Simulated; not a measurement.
# AlGaN2 (P3m1):Al_i (6-fold void), thermodynamic levels from a 72-atom cell, part 2 of 2

Aim: at which Fermi levels does Al_i (6-fold void) in AlGaN2 (P3m1) change its charge? The model is a cell of 72 host atoms with 1 Al put in.

Place-levels on PBEsol runs: charge-transition levels and formation energies with image-charge correction and potential alignment at the atomic sites.

So far: The structure; What was run first.

## (3) Placing the levels, PBEsol

A charged cell interacts with its images and the background, and its potential has another zero than the host's. place-levels removes the first by a point-charge model, screened by the static dielectric constant since the ions have relaxed around the charge, and the second by comparing potentials at atoms far from the defect.

The host is a run of the defect-free crystal in the same cutoffs, grids and k-points, so that basis and sampling errors cancel in part in the differences. Its band edges come from a run of the primitive cell that searches the zone for them. The host is run in a cell of 36 atoms on a matching mesh. Chemical potentials are energies per atom of Al (fcc), run with the same functional and cutoff.

levels.point.yaml reads:

```yaml
host:
  run: host.point.run
  levels_from: { run: edges.point.run }
states: [q0_M1.point.run, qp1.point.run, qp2_M1.point.run, qp3.point.run]
geometry_from:
  q0_M1.point.run: q0_M1.relax.run
  qp1.point.run: qp1.relax.run
  qp2_M1.point.run: qp2_M1.relax.run
  qp3.point.run: qp3.relax.run
  host.point.run: host.relax.run
chemical_potentials:
  Al:
    energy: -524.553864
    dataset: <sha256 of the dataset>
epsilon: [5.11, 5.11, 5.28]
static_epsilon: [9.11, 9.11, 10.27]
vertical:
  - { from: qp1.point.run, to: qp1.point_neutral.run }
  - { from: qp2_M1.point.run, to: qp2_M1.point_neutral.run }
  - { from: qp3.point.run, to: qp3.point_neutral.run }
```

Run with:

```bash
dft place-levels levels.point.yaml -- --threads 4 --pin off --max-ram 7536MiB
```

Numbers of over 12 decimals in the logs are rounded to 6 here.

The program printed:

```text
[... repeated set-up lines and file paths are left out, and long positions are rounded to six places ...]
(+3/+2) 2.042 eV above the valence edge, 0.773 eV under the conduction edge
(+2/+1) 2.058 eV above the valence edge, 0.757 eV under the conduction edge
(+1/0) 3.259 eV above the valence edge (+3.366 eV without the band-filling correction), in the conduction band
formation energy of charge +3: +0.729 eV with the Fermi level at the valence edge
formation energy of charge +2: +2.771 eV with the Fermi level at the valence edge
formation energy of charge +1: +4.829 eV with the Fermi level at the valence edge
formation energy of charge 0: +8.088 eV with the Fermi level at the valence edge
vertical +1 to 0: no energy, since no alignment is typed
  the change from vertical[0].from (qp1.point.run) to vertical[0].to (qp1.point_neutral.run): by its potential at epsilon [5.11, 5.11, 5.28] it stands at 0.130 0.210 0.089, with an rms radius of about 4.7 Å (2.7 2.7 2.8 Å across the planes of the cell's [...]
vertical +2 to 0: no energy, since no alignment is typed
  the change from vertical[1].from (qp2_M1.point.run) to vertical[1].to (qp2_M1.point_neutral.run): by its potential at epsilon [5.11, 5.11, 5.28] it stands at 0.111 0.224 0.166, with an rms radius of about 4.1 Å (2.2 2.2 2.6 Å across the planes of the cell's [...]
vertical +3 to 0: no energy, since no alignment is typed
  the change from vertical[2].from (qp3.point.run) to vertical[2].to (qp3.point_neutral.run): by its potential at epsilon [5.11, 5.11, 5.28] it stands at 0.134 0.201 0.167, with an rms radius of about 4.6 Å (2.6 2.6 2.8 Å across the planes of the cell's [...]
  edges by pbesol of host.levels_from (edges.point.run), its mesh sampled to repeats of 30.58 Å (the valence edge +0.089 eV and the conduction edge -0.757 eV from those of the host's own run), gap 2.815 eV; the host is sampled to repeats of 18.88 Å
  the defect's cells are sampled to repeats of 18.88 Å, like sampling
  charge +3: -91067.0371 eV with its correction of +2.601 eV, at epsilon [9.11, 9.11, 10.27], aligned at sites: +0.1630 eV, mean over 31 atomic sites at or beyond 4.72 Å from the defect at [0.2092, 0.2713, 0.1522], with -0.000489 for the charge's moments and [...]
  charge +2: -91056.5778 eV with its correction of +1.294 eV, at epsilon [9.11, 9.11, 10.27], aligned at sites: +0.1777 eV, mean over 31 atomic sites at or beyond 4.72 Å from the defect at [0.2092, 0.2713, 0.1522], with -0.001172 for the charge's moments and [...]
  charge +1: -91046.1029 eV with its correction of +0.433 eV, at epsilon [9.11, 9.11, 10.27], aligned at sites: +0.1982 eV, mean over 31 atomic sites at or beyond 4.72 Å from the defect at [0.2092, 0.2713, 0.1522], with -0.001768 for the charge's moments and [...]
  charge 0: +0.000 eV for its dipole among its images, +0.033 omitted
  of states[3] (qp3.point.run): it parts from the run at its places by a charge that spreads by about 2.6 Å along one vector (1.4 Å or more is wide), by its potential at epsilon [5.11, 5.11, 5.28], taken for that of held ions (one typed too small widens it), [...]
  of states[2] (qp2_M1.point.run): it parts from the run at its places by a charge that spreads by about 2.2 Å along one vector (1.4 Å or more is wide), by its potential at epsilon [5.11, 5.11, 5.28], taken for that of held ions (one typed too small widens [...]
  of states[1] (qp1.point.run): it parts from the run at its places by a charge that spreads by about 2.7 Å along one vector (1.4 Å or more is wide), by its potential at epsilon [5.11, 5.11, 5.28], taken for that of held ions (one typed too small widens it), [...]
  of states[0] (q0_M1.point.run): a band-filling correction moves a carrier to the host's band edge, which changes its energy by -0.107 eV; its displacements don't fall off away from the defect: farther atoms stand 0.032 Å off the host's places. [...]
  of vertical[0].from (qp1.point.run): it parts from the run at its places by a charge that spreads by about 2.7 Å along one vector (1.4 Å or more is wide), by its potential at epsilon [5.11, 5.11, 5.28], taken for that of held ions (one typed too small [...]
  vertical[0].to (qp1.point_neutral.run): levels filled in part (TS 0.004 eV): its energy is of no whole electron's
  of vertical[0].to (qp1.point_neutral.run): its moments are held at its close (magnetization.spin_locking), by a field of 0.208 eV a Bohr magneton, and its energy and levels are of the state that this holds: a run that lets them go can end lower
  of vertical[1].from (qp2_M1.point.run): it parts from the run at its places by a charge that spreads by about 2.2 Å along one vector (1.4 Å or more is wide), by its potential at epsilon [5.11, 5.11, 5.28], taken for that of held ions (one typed too small [...]
  vertical[1].to (qp2_M1.point_neutral.run): levels filled in part (TS 0.003 eV): its energy is of no whole electron's
  of vertical[1].to (qp2_M1.point_neutral.run): its moments are held at its close (magnetization.spin_locking), by a field of 0.085 eV a Bohr magneton, and its energy and levels are of the state that this holds: a run that lets them go can end lower
  of vertical[2].from (qp3.point.run): its displacements don't fall off away from the defect: farther atoms stand 0.041 Å off the host's places. [...]
  of vertical[2].to (qp3.point_neutral.run): its displacements don't fall off away from the defect: farther atoms stand 0.041 Å off the host's places. [...]
```

Run time: 0.46 s. Hardware: 4 threads of Arm Neoverse V2, shared host.

Levels between the charges placed, in eV above the valence top:

```tsv
	gap (eV)	(+3/+2)	(+2/+1)	(+1/0)
PBEsol	2.82	2.04	2.06	3.26
```

Corrections by state:

```tsv
charge	moment (μB)	image terms and alignment (eV)	band filling (eV)	ε used	over the lowest of its charge, as the program ranks them, band filling apart (eV)
+3	0.0	2.601	-	principal values (9.11, 9.11, 10.27)	0.000
+2	1.0	1.294	-	principal values (9.11, 9.11, 10.27)	0.000
+1	0.0	0.433	-	principal values (9.11, 9.11, 10.27)	0.000
0	1.0	0.000	-0.107	-	0.000
```

The charged structures listed were also run neutral, and place-levels reads from each pair, by the potential or the spins, how wide the charge is by which they differ; that can be the carrier of either run.

```tsv
charge	rms radius (Å)	spread where it is widest against the cell (Å)	wide from (Å)	reading
+3	4.6	2.64	1.42	wide
+2	4.1	2.22	1.42	wide
+1	4.7	2.70	1.42	wide
```

The neutral runs of these pairs need not share the spin of the lowest neutral state, and very wide values only mean spread over the cell.

From the program's caveats on the states, each cut to its opening words:

- charge +3: it parts from the run at its places by a charge that spreads by about 2.6 Å along one vector (1.4 Å or more is wide), by its potential at epsilon [5.11, 5.11, [...]
- charge +3: its alignment with the host at atomic sites is doubtful: the mean over the far sites moves by -0.0641 eV from their farther parts to their nearer, more than [...]
- charge +3: its displacements don't fall off away from the defect: farther atoms stand 0.041 Å off the host's places
- charge +2 (1 μB): it parts from the run at its places by a charge that spreads by about 2.2 Å along one vector (1.4 Å or more is wide), by its potential at epsilon [5.11, 5.11, [...]
- charge +1: it parts from the run at its places by a charge that spreads by about 2.7 Å along one vector (1.4 Å or more is wide), by its potential at epsilon [5.11, 5.11, [...]
- charge +1: the far atoms show a dipole or second moment of the defect's charge, for which the correction takes or leaves out 0.073 eV: further moments aren't read, and [...]
- charge 0 (1 μB): a band-filling correction moves a carrier to the host's band edge, which changes its energy by -0.107 eV
- charge 0 (1 μB): its displacements don't fall off away from the defect: farther atoms stand 0.032 Å off the host's places

Chemical potentials of the elements' reference phases, run alike. Formation energy by charge state (elemental references; gap 2.82 eV):

```tsv
charge	at valence top (eV)	at conduction bottom (eV)	correction included (eV)
+3	0.73	9.17	2.60
+2	2.77	8.40	1.29
+1	4.83	7.64	0.43
0	8.09	8.09	-0.11
```

| Fermi level (eV) | lowest formation energy (eV) |
| --- | --- |
| 0.00 | 0.73 |
| 0.26 | 1.50 |
| 0.51 | 2.26 |
| 0.77 | 3.03 |
| 1.02 | 3.80 |
| 1.28 | 4.56 |
| 1.54 | 5.34 |
| 1.79 | 6.11 |
| 2.05 | 6.87 |
| 2.30 | 7.13 |
| 2.56 | 7.39 |
| 2.82 | 7.64 |

## (4) Effect of the sampling

The relaxations' own energies give the levels at their sampling, for comparison.

levels.relax_mesh.yaml reads:

```yaml
host:
  run: host.relax.run
  levels_from: { run: edges.relax.run }
states: [q0_M1.relax.run, qp1.relax.run, qp2_M1.relax.run, qp3.relax.run]
chemical_potentials:
  Al:
    energy: -524.553864
    dataset: <sha256 of the dataset>
```

Run with:

```bash
dft place-levels levels.relax_mesh.yaml -- --threads 4 --pin off --max-ram 7536MiB
```

The program printed:

```text
(+3/+2) 2.097 eV above the valence edge, 0.718 eV under the conduction edge; not on the lower envelope
[...]
formation energy of charge +3: +0.713 eV with the Fermi level at the valence edge
formation energy of charge +2: +2.810 eV with the Fermi level at the valence edge
formation energy of charge +1: +4.902 eV with the Fermi level at the valence edge
formation energy of charge 0: +8.167 eV with the Fermi level at the valence edge
  edges by pbesol of host.levels_from (edges.relax.run), its mesh sampled to repeats of 30.58 Å (the valence edge +0.271 eV and the conduction edge -1.335 eV from those of the host's own run), gap 2.815 eV; the host is sampled to repeats of 13.89 Å
[... the lines on each state left out ...]
```

Elapsed: 0.15 s, on 4 threads.

Levels between neighbouring charges, in eV above the valence top:

```tsv
	gap (eV)	(+3/+2)	(+2/+1)	(+1/0)
one point at (¼, ¼, ¼)	2.82	2.10	2.09	3.27
a 2×2×2 shifted mesh	2.82	2.04	2.06	3.26
```

Going from one point at (¼, ¼, ¼) to a 2×2×2 shifted mesh moves the levels that carry no band-filling term by up to 0.05 eV and formation energies against the elements by up to 0.08 eV; band-filling terms, which differ between samplings, are in these energies.

## (5) place-levels, r2SCAN

r2SCAN on the same structure is run to see how far the result rests on the functional, though not on the errors that semilocal functionals share; the sampling changes too, to one point at (¼, ¼, ¼), so differences hold both changes.

qp1.r2scan/input.yaml reads:

```yaml
crystal:
  checkpoint: "../qp1.relax.run"
  host: checkpoint
total_charge: 1
basis:
  ecutwfc: 500
  xc_grid: 2
hamiltonian:
  xc: r2scan
kpoints:
  mp_grid: { grid: [1, 1, 1], shift: [0.25, 0.25, 0.25] }
scf:
  occupations: { method: fermi_dirac, width: 0.01 }
  max_iter: 80
output:
  forces: true
  eigenvalues: true
  charged_corrections:
    epsilon: [5.11, 5.11, 5.28]
    static_epsilon: [9.11, 9.11, 10.27]
    defect_position: [0.209209, 0.271271, 0.152244]
checkpoint:
  write: "../qp1.r2scan.run"
  compress: false
  write_wavefunctions: false
  write_every: 100000
```

Run time: 28 s. Hardware: 4 threads; peak memory 2 GiB; 1.8 min of CPU time.

levels.r2scan.yaml reads:

```yaml
host:
  run: host.r2scan.run
states: [q0_M1.r2scan.run, qp1.r2scan.run, qp2_M1.r2scan.run, qp3.r2scan.run]
geometry_from:
  q0_M1.r2scan.run: q0_M1.relax.run
  qp1.r2scan.run: qp1.relax.run
  qp2_M1.r2scan.run: qp2_M1.relax.run
  qp3.r2scan.run: qp3.relax.run
  host.r2scan.run: host.relax.run
chemical_potentials:
  Al:
    energy: -540.416008
    dataset: <sha256 of the dataset>
```

Run with:

```bash
dft place-levels levels.r2scan.yaml -- --threads 4 --pin off --max-ram 7536MiB
```

The program printed:

```text
Error: geometry_from (host.relax.run): name the neutral relaxation on whose last places the host stands, to 0.0002 Å
```

Run time: 0.04 s. Hardware: 4 threads.

The program refused the input before any cycle.

The program's message: “Error: geometry_from (host.relax.run): name the neutral relaxation on whose last places the host stands, to 0.0002 Å”

## (6) Outcome

| Item | Value |
| --- | --- |
| gap of the host | 2.82 eV (PBEsol) |
| level (plus 3/plus 2) | 2.04 eV above the valence top |
| level (plus 2/plus 1) | 2.06 eV above the valence top |
| level (plus 1/0) | 3.26 eV above the valence top, past the conduction bottom (3.37 eV above the valence top without the band-filling term) |
| lowest of the charges placed, just above the valence top (0.02 eV) | +3 |
| lowest of the charges placed, just below the conduction bottom (0.02 eV) | +1 |
| lowest formation energy at mid-gap of the charges run, elemental references | 4.95 eV |

Of the charges placed (0, +1, +2 and +3), the lowest changes at 2.04 eV (+3/+2) and 2.06 eV (+2/+1) above the valence top, in a gap of 2.82 eV. (+3/+2) and (+2/+1) lie nearer to a band edge than the share of the finite-size correction in them (1.31 and 0.86 eV), and that correction holds for a localised charge alone. Charges above +3 and below 0 were not placed, so these runs say nothing of levels that involve them. States placed: +3 at 0 μB; +2 at 1 μB; +1 at 0 μB; 0 at 1 μB. Other spin states or structures, where not listed, weren't placed. The program finds carriers beyond a band edge of the host and adds a band-filling term at charge 0 (-0.11 eV); steps to such a charge show no bound level, and a defect level inside a band would be read the same way. Corrections reach 2.6 eV, so the cell is small for these charges and their levels are rough. At charge +2 the atom put in ends up to 0.9 Å from its starting place, so the name tells the start alone and the levels can join different sites. Going from one point at (¼, ¼, ¼) to a 2×2×2 shifted mesh moves the levels that carry no band-filling term by up to 0.05 eV and formation energies against the elements by up to 0.08 eV; band-filling terms, which differ between samplings, are in these energies. The program doubts the alignment of potentials for at least one state, a sign that the cell is small. Keep in mind: PBEsol makes the gap too small and tends to spread out bound carriers; where a gas molecule sets a chemical potential or the host's formation energy, its binding is uncorrected; force components of up to 0.10 eV/Å remain in a run at the final settings.

[Logs are printed without paths, hosts, clocks, repeated set-up lines and the standing remarks that a program may print on its own settings, such as how far it seeks lower states.]

[Hosts, paths, dates, database ids (printed as entryN), source tags and the programs' standing remarks are cut or masked in the printed files.]

[Where a table of states has a column of steps, it counts the stored structures, which are thinned; the runs took as many ionic steps or more.]

[A defect's name tells the site on which it was built; relaxed atoms can leave that site.]

[For some hosts the program warned that the k-mesh of the response run may be too coarse for force constants and the static dielectric constant; such warnings are not shown here.]
